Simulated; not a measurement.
# CaO (Fm-3m): Pt_Ca, q = +1, part 2 of 2

Wanted: the geometry of Pt_Ca at charge +1 in CaO (Fm-3m), and the states that it brings. We take a cell of 54 host atoms with 1 Ca taken out and 1 Pt put in.

Plane-wave PAW DFT, r2SCAN; relaxation and single points of a defect supercell at fixed charge in a uniform background.

So far: Starting point; Relaxing the atoms, r2SCAN.

## (3) Single point

Level of this step: plane-wave PAW DFT, r2SCAN; single point of a charged defect supercell on the structure relaxed with r2SCAN; PAW set soft_1.

The relaxed structure is kept and the sampling changed to a 2×2×2 shifted mesh. This run also reports how far each state near the gap is spread, and the spin density at the nuclei.

The sampling is now a 2×2×2 shifted mesh.

The input, qp1_M1.point/input.yaml:

```yaml
crystal:
  checkpoint: "../qp1_M1.relax.run"
  host: checkpoint
total_charge: 1
basis:
  ecutwfc: 500
  xc_grid: 2
hamiltonian:
  xc: r2scan
  pseudopotentials: { kind: paw, paw: { folder: soft_1 } }
kpoints:
  mp_grid: { grid: [2, 2, 2], shift: [0.5, 0.5, 0.5] }
magnetization:
  spin_polarized: true
  initial_magnetization: 1
  spin_locking: { lock_magnetization: hard }
scf:
  occupations: { method: fermi_dirac, width: 0.01 }
  max_iter: 100
output:
  forces: true
  eigenvalues: true
  charged_corrections:
    epsilon: 3.85
    static_epsilon: 16.67
    defect_position: [0.666667, 0.666667, 0.333333]
  eigenstates: { localisation: true }
  populations: true
  efg: {}
checkpoint:
  read: "../qp1_M1.relax.run"
  write: "../qp1_M1.point.run"
  compress: false
  write_wavefunctions: false
  write_every: 100000
```

Launch:

```console
dft run input.yaml --threads 4 --pin off --max-ram 15073MiB --backend cpu --events-out ev --progress --plain --runs-dir out
```

Numbers of over 12 decimals in the logs are rounded to 6 here.

Log:

```text
[...]
crystal.checkpoint: the structure is that of <dir>, a `relax` run, at its step 7: its result, under r2scan at a charge of 1 e; 54 atoms read, 0 with a starting moment; crystal.structure_sha256 for this input is
Pt: output.efg is read without spin–orbit coupling, which moves field gradients at and beside such atoms by some per cent and up to a factor of two; PAW files take it under magnetization.noncollinear and magnetization.spin_orbit
[...]
Crystal: 54 atoms, lattice volume = 744.345 Å³
Basis set: ecut = 500 eV, 18883 PW (Γ), exchange–correlation on 150×150×150 points (8 copies of the dense FFT grid, shifted against one another)
Bands: 274, of which v1, the nominal top of the filled ones, is band 220 counted from 1 (219 counted from 0)
Symmetry: 1 space group operations
[...]
k-points: 4 of 8 (time reversal used)
[...]
Stability of the state it starts from, as read at its close in the collinear treatment: not read, because the mixer in use, unlike msr1, does not test its closes by its own steps (another_mixer); its run was given moments
Starting moments: Σ|m| = 1 μB on 54 of 54 sites; this step starts from the density that it was given
[...]
SCF iter   8: F=-75359.615515 eV  HF=-75359.615515 eV  |F-HF|=3.49e-9  |Δ(HF+E_count)|=   5.27e-8  Δρ=1.40e-6 (↑1.34e-6 ↓1.40e-6)  dr2=2.66e-8  dr2_τ=5.72e-10  dr2_m=5.07e-10  M=1.000 μB ∫|m|=1.134 μB  ethr=2.28e-11  ⟨swp⟩=17.1  Hψ=11603  notcnv=0
SCF 1 converged in 8 iterations: F = -75359.615515 eV  dr2 = 2.66e-8
[...]
this state was not tested for a lower state beside it, because the mixer in use, unlike msr1, does not test its closes by its own steps (another_mixer; see scf.mixing.algorithm and scf.lower_state_search)
SCF converged after 8 iterations
Magnetization: 1.0000 μB (220.0000 up, 219.0000 down)
Absolute magnetization: 1.1356 μB (∫|ρ↑−ρ↓|, with the PAW one-centre terms)
[...]
Per-site moments (μB) at R_I (Å): [(0.00586609, 0.949581), (0.000113075, 0.987312), (-1.7025358751208398e-5, 0.989228), [... 51 left out ...]
Free energy (F): -75359.615515 eV
[...]
Internal energy: -75359.615515 eV  (E = F + TS)
E sigma→0 (E₀):  -75359.615515 eV
Fermi energy:    9.258790 (↑ 9.508157, ↓ 8.996131) eV
[...]
--- Forces (eV/Å), atoms counted from 1 ---
  atom   1  Ca     0.00073389     0.00091339    -0.00020169
  atom   2  O     -0.00242685    -0.00145344    -0.00087270
  [... 18 atoms left out ...]
  atom  21  Ca     0.00327380    -0.00409282    -0.00029391
  [... 6 atoms left out ...]
  atom  28  O      0.00300221     0.00436073     0.01187086
  [... 3 atoms left out ...]
  atom  32  O      0.00108618    -0.00782531     0.00642529
  [... 1 atom left out ...]
  atom  34  O      0.00749377    -0.00157595    -0.00713515
  [... 2 atoms left out ...]
  atom  37  Ca    -0.00079727     0.00047310    -0.00036145
  [... 6 atoms left out ...]
  atom  44  O     -0.00895632     0.00178324     0.00620062
  [... 1 atom left out ...]
  atom  46  O     -0.00228869     0.00890841    -0.00697351
  [... 3 atoms left out ...]
  atom  50  O     -0.00484462    -0.00338116    -0.00879033
  atom  51  Pt    -0.00076921    -0.00017277    -0.00182100
  [... 1 atom left out ...]
  atom  53  Ca    -0.00027659     0.00033248    -0.00254227
  [... 1 atom left out ...]
  max |Σ_I F_I| component: 1.96e-2 eV/Å
--- PAW observables at the nuclei: V_zz in 10²¹ V/m², potentials from the cell's mean, atoms counted from 1 ---
  [... 40 lines on atoms farther from the defect left out ...]
  atom  21  Ca V_zz =    +1.819617   η = 0.1334   by run symmetry: allowed
            electrostatic potential = -2216.903696 V   contact ρ = 41613.975445 e/Å³   contact ρ_s (e/Å³): all electrons -0.001258, valence -0.001037
  [... 12 lines on atoms farther from the defect left out ...]
  atom  28  O  V_zz =    +6.002409   η = 0.0006   by run symmetry: allowed
[...]
atom  32  O  V_zz =   +12.327012   η = 0.0331   by run symmetry: allowed
[...]
atom  34  O  V_zz =   +12.322915   η = 0.0334   by run symmetry: allowed
[...]
atom  37  Ca V_zz =    +1.088065   η = 0.0756   by run symmetry: allowed
[...]
atom  44  O  V_zz =   +12.335706   η = 0.0331   by run symmetry: allowed
[...]
atom  46  O  V_zz =   +12.332438   η = 0.0332   by run symmetry: allowed
[...]
atom  50  O  V_zz =    +6.016633   η = 0.0006   by run symmetry: allowed
[...]
atom  51  Pt V_zz =    -6.576080   η = 0.0008   by run symmetry: allowed
[...]
atom  53  Ca V_zz =    +1.815116   η = 0.1238   by run symmetry: allowed
[...]
--- Charged-cell corrections in eV (Makov–Payne, q = +1.000 e, ε = 3.850 of the electrons, 16.670 with the ions) ---
[...]
E_corr1          = +0.595995  (monopole, q²α_M/2εL)
  F Makov-Payne    = n/a  (the rows are of the electrons' constant alone; dft place-levels tells what screens the charge)
[...]
--- Band table (eV; the first three rows and the last of 8) ---
[...]
[... further k-points left out ...]
--- Löwdin populations: 54 sites ---
  site symbol       q [e]    m [muB]
     0     Ca      8.3311     0.0026
     1      O      7.3625     0.0001
  [... 18 atoms left out ...]
    20     Ca      8.3335    -0.0001
  [... 6 atoms left out ...]
    27      O      7.2579     0.2014
  [... 3 atoms left out ...]
    31      O      7.1674     0.0081
  [... 1 atom left out ...]
    33      O      7.1675     0.0081
  [... 2 atoms left out ...]
    36     Ca      8.3334    -0.0010
  [... 6 atoms left out ...]
    43      O      7.1673     0.0081
  [... 1 atom left out ...]
    45      O      7.1673     0.0081
  [... 3 atoms left out ...]
    49      O      7.2577     0.2016
    50     Pt     16.9594     0.5726
  [... 1 atom left out ...]
    52     Ca      8.3335    -0.0001
  [... 1 atom left out ...]
  spilling = 0.017235 (of n_electrons = 439.000000)
```

Wall time 10 min (4 threads of AMD EPYC 7571, shared host); peak memory 5.5 GiB.

Under r2SCAN at a 2×2×2 shifted mesh the largest force component on this structure is 0.01 eV/Å.

From eigenstates.tsv, first k-point; energies on the run's zero. The participation number counts the atoms that a state is spread over, of 54; bands count from 0.

| spin | band | energy (eV) | occupation | participation | largest share on | share |
| --- | --- | --- | --- | --- | --- | --- |
| down | 213 | 7.386 | 1.00 | 25.4 | O8 | 0.06 |
| down | 214 | 7.522 | 1.00 | 26.6 | O26 | 0.05 |
| down | 215 | 7.536 | 1.00 | 23.3 | O26 | 0.06 |
| down | 216 | 7.788 | 1.00 | 4.4 | Pt51 | 0.44 |
| down | 217 | 7.793 | 1.00 | 4.6 | Pt51 | 0.43 |
| down | 218 | 7.992 | 1.00 | 3.8 | Pt51 | 0.46 |
| down | 219 | 9.979 | 0.00 | 2.8 | Pt51 | 0.54 |
| down | 220 | 10.734 | 0.00 | 3.4 | Pt51 | 0.51 |
| down | 221 | 12.375 | 0.00 | 41.8 | Ca7 | 0.04 |
| down | 222 | 12.427 | 0.00 | 43.9 | Ca9 | 0.03 |
| down | 223 | 12.445 | 0.00 | 43.7 | Ca5 | 0.03 |
| up | 214 | 7.505 | 1.00 | 24.9 | O26 | 0.06 |
| up | 215 | 7.527 | 1.00 | 23.2 | O26 | 0.06 |
| up | 216 | 7.686 | 1.00 | 5.0 | Pt51 | 0.41 |
| up | 217 | 7.692 | 1.00 | 5.2 | Pt51 | 0.40 |
| up | 218 | 7.850 | 1.00 | 4.4 | Pt51 | 0.42 |
| up | 219 | 8.549 | 1.00 | 3.6 | Pt51 | 0.43 |
| up | 220 | 10.476 | 0.00 | 3.5 | Pt51 | 0.49 |
| up | 221 | 12.373 | 0.00 | 41.7 | Ca7 | 0.04 |
| up | 222 | 12.425 | 0.00 | 43.9 | Ca9 | 0.03 |
| up | 223 | 12.442 | 0.00 | 43.8 | Ca5 | 0.03 |
| up | 224 | 12.813 | 0.00 | 32.3 | Pt51 | 0.10 |

Under r2SCAN at the first k-point of a 2×2×2 shifted mesh, the highest filled state is spin up, spread over 4 of 54 atoms, and the lowest empty one, 1.43 eV above it, is spin down, spread over 3 of 54 atoms.

Löwdin populations of the atoms near the centre, and their excess over far atoms of the same element, which can also hold differences between inequivalent host sites (the log counts sites from 0):

| atom | distance from the centre (Å) | electrons | excess |
| --- | --- | --- | --- |
| Pt51 | 0.00 | 16.959 | - |
| O34 | 2.15 | 7.168 | -0.194 |
| O32 | 2.15 | 7.167 | -0.195 |
| O46 | 2.15 | 7.167 | -0.195 |
| O44 | 2.15 | 7.167 | -0.195 |
| O50 | 2.53 | 7.258 | -0.104 |
| O28 | 2.53 | 7.258 | -0.104 |
| Ca21 | 3.37 | 8.334 | 0.001 |

The largest moments in the atoms' spheres: Pt51 0.49, O50 0.19, O28 0.19, Ca1 0.01, Ca29 0.01, O6 0.00 μB.

Contact couplings A = (2/3) μ0 ge μB gN μN ρs / (2S h), for each element's most abundant magnetic isotope:

| atom | isotope | distance from the centre (Å) | contact spin density (e/Å³) | A (MHz) |
| --- | --- | --- | --- | --- |
| Pt51 | 195Pt | 0.00 | 7.67 | 1108.5 |
| O50 | 17O | 2.53 | 0.805 | -72.3 |
| O28 | 17O | 2.53 | 0.805 | -72.3 |
| Ca1 | 43Ca | 4.83 | 0.182 | -8.1 |
| Ca29 | 43Ca | 4.83 | 0.182 | -8.1 |
| O44 | 17O | 2.15 | 0.0426 | -3.8 |
| O46 | 17O | 2.15 | 0.0426 | -3.8 |
| O32 | 17O | 2.15 | 0.0425 | -3.8 |
| O34 | 17O | 2.15 | 0.0425 | -3.8 |
| O6 | 17O | 7.19 | 0.0199 | -1.8 |

From the caveats of place-levels on the r2SCAN run of this state at a 2×2×2 shifted mesh, each cut to its opening words:

- charge +1 (1 μB): its alignment with the host at atomic sites is doubtful: the cell is too small to show whether the defect's potential has decayed: take a larger one
- charge +1 (1 μB): flagged: stability check not made

## (4) Results

| Quantity | Value |
| --- | --- |
| charge | +1 |
| total moment | 1.00 μB, locked in the input |
| energy gained in the first finished relaxation of this state as set up | 1.39 eV, from the randomly displaced start |
| largest displacement from the ideal sites | 0.25 Å |
| neighbours of Pt51 | O 2.15, O 2.15, O 2.15, O 2.15, O 2.53, O 2.53 Å |
| correction by place-levels, image charge and alignment (r2SCAN) | 0.33 eV |
| move of Pt51 off its site | 0.00 Å |
| highest filled state at the first k-point | spin up, spread over 4 of 54 atoms |
| lowest empty state at the first k-point | 1.43 eV above it, spin down, spread over 3 of 54 atoms |
| largest moment in an atom's sphere | 0.49 μB on Pt51 |
| largest contact hyperfine coupling | 1109 MHz (195Pt, Pt51) |

In words: At charge +1 the cell relaxes by 1.39 eV from its start (a figure that depends in part on that start) in its first finished relaxation; after the last one (r2SCAN) atoms stand up to 0.25 Å from the ideal sites; at the first k-point the highest filled state is spread over 4 of 54 atoms and the lowest empty one lies 1.43 eV above it. place-levels (r2SCAN) holds charge +1 at 1 μB, and puts (+1/0) at 1.77 eV above the valence top, with a gap of 4.20 eV. The energy fell by 1.395 eV from the randomly displaced start; against the sites as typed, O44 ends farthest off, by 0.25 Å, once the mean shift is taken out. Against a neutral run at the same places, place-levels reads the difference in charge as narrow (1.29 Å where it is widest against the cell, wide from 1.44 Å); the carrier so read can be that of either run. Keep in mind: r2SCAN makes the gap too small and tends to spread out bound carriers; spin–orbit coupling, which can matter with heavy atoms, is left out.

[Logs are printed without paths, hosts, clocks, repeated set-up lines and the standing remarks that a program may print on its own settings, such as how far it seeks lower states.]

[Hosts, paths, dates, database ids (printed as entryN), source tags and the programs' standing remarks are cut or masked in the printed files.]

[A defect's name tells the site on which it was built; relaxed atoms can leave that site.]

[For some hosts the program warned that the k-mesh of the response run may be too coarse for force constants and the static dielectric constant; such warnings are not shown here.]
